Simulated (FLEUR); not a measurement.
# Collinear magnetic orders of GdTe with FLEUR

Aim: find out whether GdTe carries moments, and which collinear order costs least.

Calculated with FLEUR MaX-R8.1; PBEsol with U = 6.7 eV, J = 0.7 eV on Gd f; all-electron FLAPW, Dirac cores, scalar-relativistic bands.

## (1) The structure

The structure is cubic, space group Fm-3m (No. 225). Conventional cell: a = 6.226 Å, b = 6.226 Å, c = 6.226 Å, α = 90.00°, β = 90.00°, γ = 90.00°. Nearest to Gd lie 6 Te at 3.11 Å. Nearest to Te lie 6 Gd at 3.11 Å. Farther neighbours and most contacts between anions are not listed.

As a file:

```xyz
2
Lattice="0.0000 3.1129 3.1129 3.1129 0.0000 3.1129 3.1129 3.1129 0.0000" Properties=species:S:1:pos:R:3 pbc="T T T"
Gd    0.0000    0.0000    0.0000
Te    3.1129    3.1129    3.1129
```

The cell comes from a database of computed structures and need not be the stable phase.

## (2) Start 1: ferro +

The parallel start comes first: it shows whether parallel moments hold. A Hubbard U acts on the open shell, since semilocal functionals spread its electrons too much.

The file n_mmp_mat seeds the f occupations with whole cubic orbitals by Hund's first rule, so that the U acts from the first pass. inpgen writes inp.xml from crystal.txt; cutoffs, mixing, functional, smearing and local orbitals are then set in the file. The k list default-1 (kpts.xml, not shown) is a Γ-centred 6×6×6 mesh; where the ranks do not divide the number of points, some are split in two of half the weight.

inp.xml reads:

```
<?xml version="1.0" encoding="UTF-8" standalone="no"?>
<fleurInput fleurInputVersion="0.39">
   <comment>
      GdTe
   </comment>
   <calculationSetup>
      <cutoffs Kmax="3.6" Gmax="10.8" GmaxXC="10.8" numbands="0"/>
      <scfLoop itmax="130" minDistance="0.0001" maxIterBroyd="15" imix="Anderson" alpha="0.05" precondParam="0.0" spinf="2.0" sdNocoIR="T"/>
      <coreElectrons ctail="T" frcor="F" kcrel="0" coretail_lmax="0"/>
      <xcFunctional name="PBEs" relativisticCorrections="F"/>
      <magnetism jspins="2"/>
      <soc l_soc="F" theta="0.0" phi="0.0" spav="F"/>
      <expertModes spex="0" secvar="F"/>
      <geometryOptimization l_f="F" forcealpha="1.0" forcemix="BFGS" epsdisp="0.00001" epsforce="0.00001"/>
      <ldaU l_linMix="F" mixParam="0.05" spinf="1.0"/>
   </calculationSetup>
   <cell>
      <bzIntegration valenceElectrons="34.0" mode="hist" fermiSmearingEnergy="0.00293995">
         <kPointListSelection listName="default-1"/>
         <xi:include xmlns:xi="http://www.w3.org/2001/XInclude" href="kpts.xml"> </xi:include>
      </bzIntegration>
      <xi:include xmlns:xi="http://www.w3.org/2001/XInclude" href="sym.xml"> </xi:include>
      <bulkLattice scale="1.0">
         <bravaisMatrix>
            <row-1>    0.0000000000000000     5.8825827481224611     5.8825827481224611</row-1>
            <row-2>    5.8825827481224611     0.0000000000000000     5.8825827481224611</row-2>
            <row-3>    5.8825827481224611     5.8825827481224611     0.0000000000000000</row-3>
         </bravaisMatrix>
      </bulkLattice>
   </cell>
   <atomSpecies>
      <species name="Gadolinium7.000" element="Gd" atomicNumber="64">
         <mtSphere radius="2.8" gridPoints="925" logIncrement="0.014"/>
         <atomicCutoffs lmax="10" lnonsphr="8"/>
         <electronConfig flipSpins="F">
            <coreConfig>(1s1/2) (2s1/2) (2p1/2) (2p3/2) (3s1/2) (3p1/2) (3p3/2) (4s1/2) (3d3/2) (3d5/2) (4p1/2) (4p3/2) (4d3/2) (4d5/2)</coreConfig>
            <valenceConfig>(5s1/2) (5p1/2) (5p3/2) (6s1/2) (4f5/2) (4f7/2) (5d3/2) (5d5/2)</valenceConfig>
            <stateOccupation state="(4f5/2)" spinUp="2.5" spinDown="0.5"/>
            <stateOccupation state="(4f7/2)" spinUp="4.0" spinDown="0.0"/>
            <stateOccupation state="(5d3/2)" spinUp="0.4" spinDown="0.0"/>
            <stateOccupation state="(5d5/2)" spinUp="0.6" spinDown="0.0"/>
         </electronConfig>
         <energyParameters s="6" p="6" d="5" f="4"/>
         <ldaU l="3" U="6.7" J="0.7" l_amf="F"/>
         <lo type="SCLO" l="0" n="5" eDeriv="0"/>
         <lo type="SCLO" l="1" n="5" eDeriv="0"/>
      </species>
      <species name="Tellurium (Te)" element="Te" atomicNumber="52">
         <mtSphere radius="2.8" gridPoints="925" logIncrement="0.014"/>
         <atomicCutoffs lmax="10" lnonsphr="8"/>
         <electronConfig flipSpins="F">
            <coreConfig>(1s1/2) (2s1/2) (2p1/2) (2p3/2) (3s1/2) (3p1/2) (3p3/2) (4s1/2) (3d3/2) (3d5/2) (4p1/2) (4p3/2)</coreConfig>
            <valenceConfig>(5s1/2) (4d3/2) (4d5/2) (5p1/2) (5p3/2)</valenceConfig>
            <stateOccupation state="(5p1/2)" spinUp="0.666667" spinDown="0.666667"/>
            <stateOccupation state="(5p3/2)" spinUp="1.333333" spinDown="1.333333"/>
         </electronConfig>
         <energyParameters s="5" p="5" d="5" f="4"/>
         <lo type="SCLO" l="2" n="4" eDeriv="0"/>
      </species>
   </atomSpecies>
   <atomGroups>
      <atomGroup species="Gadolinium7.000">
         <relPos label="                   1">.0000000000 .0000000000 .0000000000</relPos>
         <force calculate="T" relaxXYZ="TTT"/>
      </atomGroup>
      <atomGroup species="Tellurium (Te)">
         <relPos label="                   2">1.000/2.000 1.000/2.000 1.000/2.000</relPos>
         <force calculate="T" relaxXYZ="TTT"/>
      </atomGroup>
   </atomGroups>
   <output dos="F" band="F" slice="F">
      <bandDOS minEnergy="-.5*Htr" maxEnergy="0.5*Htr" sigma="0.015" storeEVData="T"/>
      <plotting iplot="0" polar="F">
         <plot TwoD="T" vec1="  1.0  0.0  0.0" vec2="  0.0  1.0  0.0" vec3="  0.0  0.0  1.0" zero="  0.0  0.0  0.0" file="plot"/>
      </plotting>
      <moessbauerParams electricFieldGradient="F" isomerShift="F" coreHyperfine="F" valenceHyperfine="F"/>
   </output>
</fleurInput>
```

crystal.txt reads:

```
GdTe
&input film=F cartesian=F /
0.00000000000  3.11292873160  3.11292873160
3.11292873160  0.00000000000  3.11292873160
3.11292873160  3.11292873160  0.00000000000
1.8897261246
1.0 1.0 1.0

2
64 0.00000000000  0.00000000000  0.00000000000 : 7.000
52 0.50000000000  0.50000000000  0.50000000000

&kpt div1=6 div2=6 div3=6 gamma=T /
```

Run with:

```sh
$ OMP_NUM_THREADS=1 inpgen -f crystal.txt > inpgen.log  # inp.xml is then edited as shown
$ OMP_NUM_THREADS=1 mpirun -n 4 fleur_MPI > fleur.log
```

Log:

```text
Welcome to FLEUR        (www.flapw.de)
      MaX-Release 8.1          (www.max-centre.eu)

 ========== k-point set info ==========
 Selected k-point list: default-1
 k-point list type: mesh
 6 x 6 x 6
 Number of k points: 16

 ------------Calculation Setup---------------------------
 Number of MPI-tasks      :            4
 Number of PE/node        :            4
 Number of OMP-threads    :            1
 k-points in parallel     :            4
 pe's per k-point         :            1
 No of k-point loops      :            4
 Eigenvalue solver        :       lapack
 Number of basis functions:          352
 Approximate size of matrices (H+S) per k-point:         0.002 GB
 --------------------------------------------------------
 Iteration:     1   Distance:      20.27238428 me/bohr^3
 Iteration:     2   Distance:      19.35284949 me/bohr^3
 Iteration:     3   Distance:       2.99563453 me/bohr^3
 Iteration:     4   Distance:       0.98508594 me/bohr^3
 Iteration:     5   Distance:       0.55260383 me/bohr^3
 Iteration:     6   Distance:       0.16465263 me/bohr^3
 Iteration:     7   Distance:       0.14478729 me/bohr^3
 Iteration:     8   Distance:       0.07987510 me/bohr^3
 Iteration:     9   Distance:       0.02144561 me/bohr^3
 Iteration:    10   Distance:       0.01917989 me/bohr^3
 Iteration:    11   Distance:       0.00363294 me/bohr^3
 Iteration:    12   Distance:       0.00384033 me/bohr^3
 Iteration:    13   Distance:       0.00059836 me/bohr^3
 Iteration:    14   Distance:       0.00008363 me/bohr^3

 ********************************************************************
 Run finished successfully
 Stop message:
   all done
 ********************************************************************

--- out.xml (last complete iteration) ---
<iteration numberForCurrentRun="   14" overallNumber="   14">
         [... left out ...]
         <bandgap value="0.0189164048" units="eV"/>
         <sumValenceSingleParticleEnergies value="-15.0453769291" units="Htr"/>
         <FermiEnergy value="0.3332629963" units="Htr"/>
         <valenceDensity>
            <mtCharges spin="1">
               <mtCharge atomType="1" total="11.5752966" s="1.0667408" p="2.9816420" d="0.5469378" f="6.9774141"/>
               <mtCharge atomType="2" total="7.3456853" s="0.8063516" p="1.4818005" d="5.0475156" f="0.0078083"/>
            </mtCharges>
            <mtCharges spin="2">
               <mtCharge atomType="1" total="4.4118780" s="1.0566106" p="2.9595803" d="0.3557433" f="0.0373068"/>
               <mtCharge atomType="2" total="7.3841222" s="0.8107204" p="1.5334220" d="5.0330783" f="0.0054032"/>
            </mtCharges>
            <spinDependentCharge spin="1" total="20.6323300" interstitial="1.7113481" mtSpheres="18.9209819"/>
            <spinDependentCharge spin="2" total="13.3676700" interstitial="1.5716697" mtSpheres="11.7960003"/>
            <totalCharge value="34.0000000000"/>
         </valenceDensity>
         [... left out ...]
         <allElectronCharges>
            <spinDependentCharge spin="1" total="61.6323300" interstitial="1.7114195" mtSpheres="59.9209105"/>
            <spinDependentCharge spin="2" total="54.3676700" interstitial="1.5717424" mtSpheres="52.7959276"/>
            <totalCharge value="115.9999999816"/>
         </allElectronCharges>
         <magneticMomentsInMTSpheres units="muBohr">
            <globalMagMoment atomType="1" vec="0.00000   0.00000   7.16342"/>
            <localMagMoment atomType="1" vec="0.00000   0.00000   7.16342"/>
            <globalMagMoment atomType="2" vec="0.00000   0.00000  -0.03844"/>
            <localMagMoment atomType="2" vec="0.00000   0.00000  -0.03844"/>
         </magneticMomentsInMTSpheres>
         <moessbauerParams unitsHFF="kG" unitsIS="e/bohr^3" unitsEFG="Htr/bohr^2">
         </moessbauerParams>
         <totalEnergy value="   -18070.8392852545" units="Htr">
            <sumOfEigenvalues value="   -11065.4838601214">
               <coreElectrons value="-11050.4384831922"/>
               <valenceElectrons value="-15.0453769291"/>
            </sumOfEigenvalues>
            <densityCoulombPotentialIntegral value="-29993.8224111678"/>
            <densityEffectivePotentialIntegral value="-30546.2306537868"/>
            <chargeDenXCDenIntegral value="-419.8521211644"/>
            <FockExchangeEnergyValence value="0.0000000000"/>
            <FockExchangeEnergyCore value="0.0000000000"/>
            <atomTypeDependentContributions atomType="1">
               <electronNucleiInteractionDifferentMTs value="13838.9669713523"/>
               <MadelungTerm value="-30.5557547141"/>
            </atomTypeDependentContributions>
            <atomTypeDependentContributions atomType="2">
               <electronNucleiInteractionDifferentMTs value="8246.5208666910"/>
               <MadelungTerm value="-19.5459507008"/>
            </atomTypeDependentContributions>
            <dftUCorrection value="-0.7667912865"/>
            <tkbTimesEntropy value="0.0008553114"/>
            <freeEnergy value="-18070.8401405659"/>
            <extrapolationTo0K value="-18070.8397129102"/>
         </totalEnergy>
         <ldaUDensityMatrix>
            <densityMatrixFor spin="1" atomType="1" uIndex="1" l="3" U="6.70000000" J="0.70000000">
               (+0.99723,+0.00000) (+0.00000,+0.00000) (+0.00000,+0.00000) (+0.00000,+0.00000) (+0.00088,+0.00000) (+0.00000,+0.00000) (+0.00000,+0.00000)
               (+0.00000,+0.00000) (+0.99575,+0.00000) (+0.00000,+0.00000) (+0.00000,+0.00000) (+0.00000,+0.00000) (+0.00034,+0.00000) (+0.00000,+0.00000)
               (+0.00000,+0.00000) (+0.00000,+0.00000) (+0.99677,+0.00000) (+0.00000,+0.00000) (+0.00000,+0.00000) (+0.00000,+0.00000) (+0.00088,+0.00000)
               (+0.00000,+0.00000) (+0.00000,+0.00000) (+0.00000,+0.00000) (+0.99791,+0.00000) (+0.00000,+0.00000) (+0.00000,+0.00000) (+0.00000,+0.00000)
               (+0.00088,+0.00000) (+0.00000,+0.00000) (+0.00000,+0.00000) (+0.00000,+0.00000) (+0.99677,+0.00000) (+0.00000,+0.00000) (+0.00000,+0.00000)
               (+0.00000,+0.00000) (+0.00034,+0.00000) (+0.00000,+0.00000) (+0.00000,+0.00000) (+0.00000,+0.00000) (+0.99575,+0.00000) (+0.00000,+0.00000)
               (+0.00000,+0.00000) (+0.00000,+0.00000) (+0.00088,+0.00000) (+0.00000,+0.00000) (+0.00000,+0.00000) (+0.00000,+0.00000) (+0.99723,+0.00000)
            </densityMatrixFor>
            <densityMatrixFor spin="2" atomType="1" uIndex="1" l="3" U="6.70000000" J="0.70000000">
               (+0.00655,+0.00000) (+0.00000,+0.00000) (+0.00000,+0.00000) (+0.00000,+0.00000) (+0.00247,+0.00000) (+0.00000,+0.00000) (+0.00000,+0.00000)
               (+0.00000,+0.00000) (+0.00259,+0.00000) (+0.00000,+0.00000) (+0.00000,+0.00000) (+0.00000,+0.00000) (+0.00076,+0.00000) (+0.00000,+0.00000)
               (+0.00000,+0.00000) (+0.00000,+0.00000) (+0.00527,+0.00000) (+0.00000,+0.00000) (+0.00000,+0.00000) (+0.00000,+0.00000) (+0.00247,+0.00000)
               (+0.00000,+0.00000) (+0.00000,+0.00000) (+0.00000,+0.00000) (+0.00847,+0.00000) (+0.00000,+0.00000) (+0.00000,+0.00000) (+0.00000,+0.00000)
               (+0.00247,+0.00000) (+0.00000,+0.00000) (+0.00000,+0.00000) (+0.00000,+0.00000) (+0.00527,+0.00000) (+0.00000,+0.00000) (+0.00000,+0.00000)
               (+0.00000,+0.00000) (+0.00076,+0.00000) (+0.00000,+0.00000) (+0.00000,+0.00000) (+0.00000,+0.00000) (+0.00259,+0.00000) (+0.00000,+0.00000)
               (+0.00000,+0.00000) (+0.00000,+0.00000) (+0.00247,+0.00000) (+0.00000,+0.00000) (+0.00000,+0.00000) (+0.00000,+0.00000) (+0.00655,+0.00000)
            </densityMatrixFor>
         </ldaUDensityMatrix>
         <ldaUDensityMatrixConvergence>
            <distance spin="1" distance="0.000000"/>
            <distance spin="2" distance="0.000002"/>
         </ldaUDensityMatrixConvergence>
         <densityConvergence units="me/bohr^3">
            <chargeDensity spin="1" distance="0.0000505455"/>
            <chargeDensity spin="2" distance="0.0000611839"/>
            <overallChargeDensity distance="0.0000836303"/>
            <spinDensity distance="0.0000748505"/>
         </densityConvergence>
      </iteration>
```

It took 9.5 s on 4 MPI ranks of Intel Xeon 6975P-C (Granite Rapids), shared host; peak memory 0.28 GiB; 37 s of CPU time.

Numbers from this step:

```yaml
free_energy: -491732.6109 eV
program_s_band_gap_on_this_mesh_in_a_metal_only_a_level_spacing: 0.01892 eV
magnetization: 7.265 μB
final_state: ferromagnetic
largest_moment: 7.163 μB
```

After 14 cycles the largest moment stands at 7.16 μB.

(Part 1 of 3 ends here.)

[Logs and program files are shortened in this print: banners, set-up blocks, solver, clock and traceback lines can be left out without a mark of their own.]

[Logs are printed without paths, hosts, clocks, repeated set-up lines and the standing remarks that a program may print on its own settings, such as how far it seeks lower states.]

[Hosts, paths, dates, database ids (printed as entryN), source tags and the programs' standing remarks are cut or masked in the printed files.]

[Where a cell is said to come from a database of computed structures, the database is the Materials Project.]
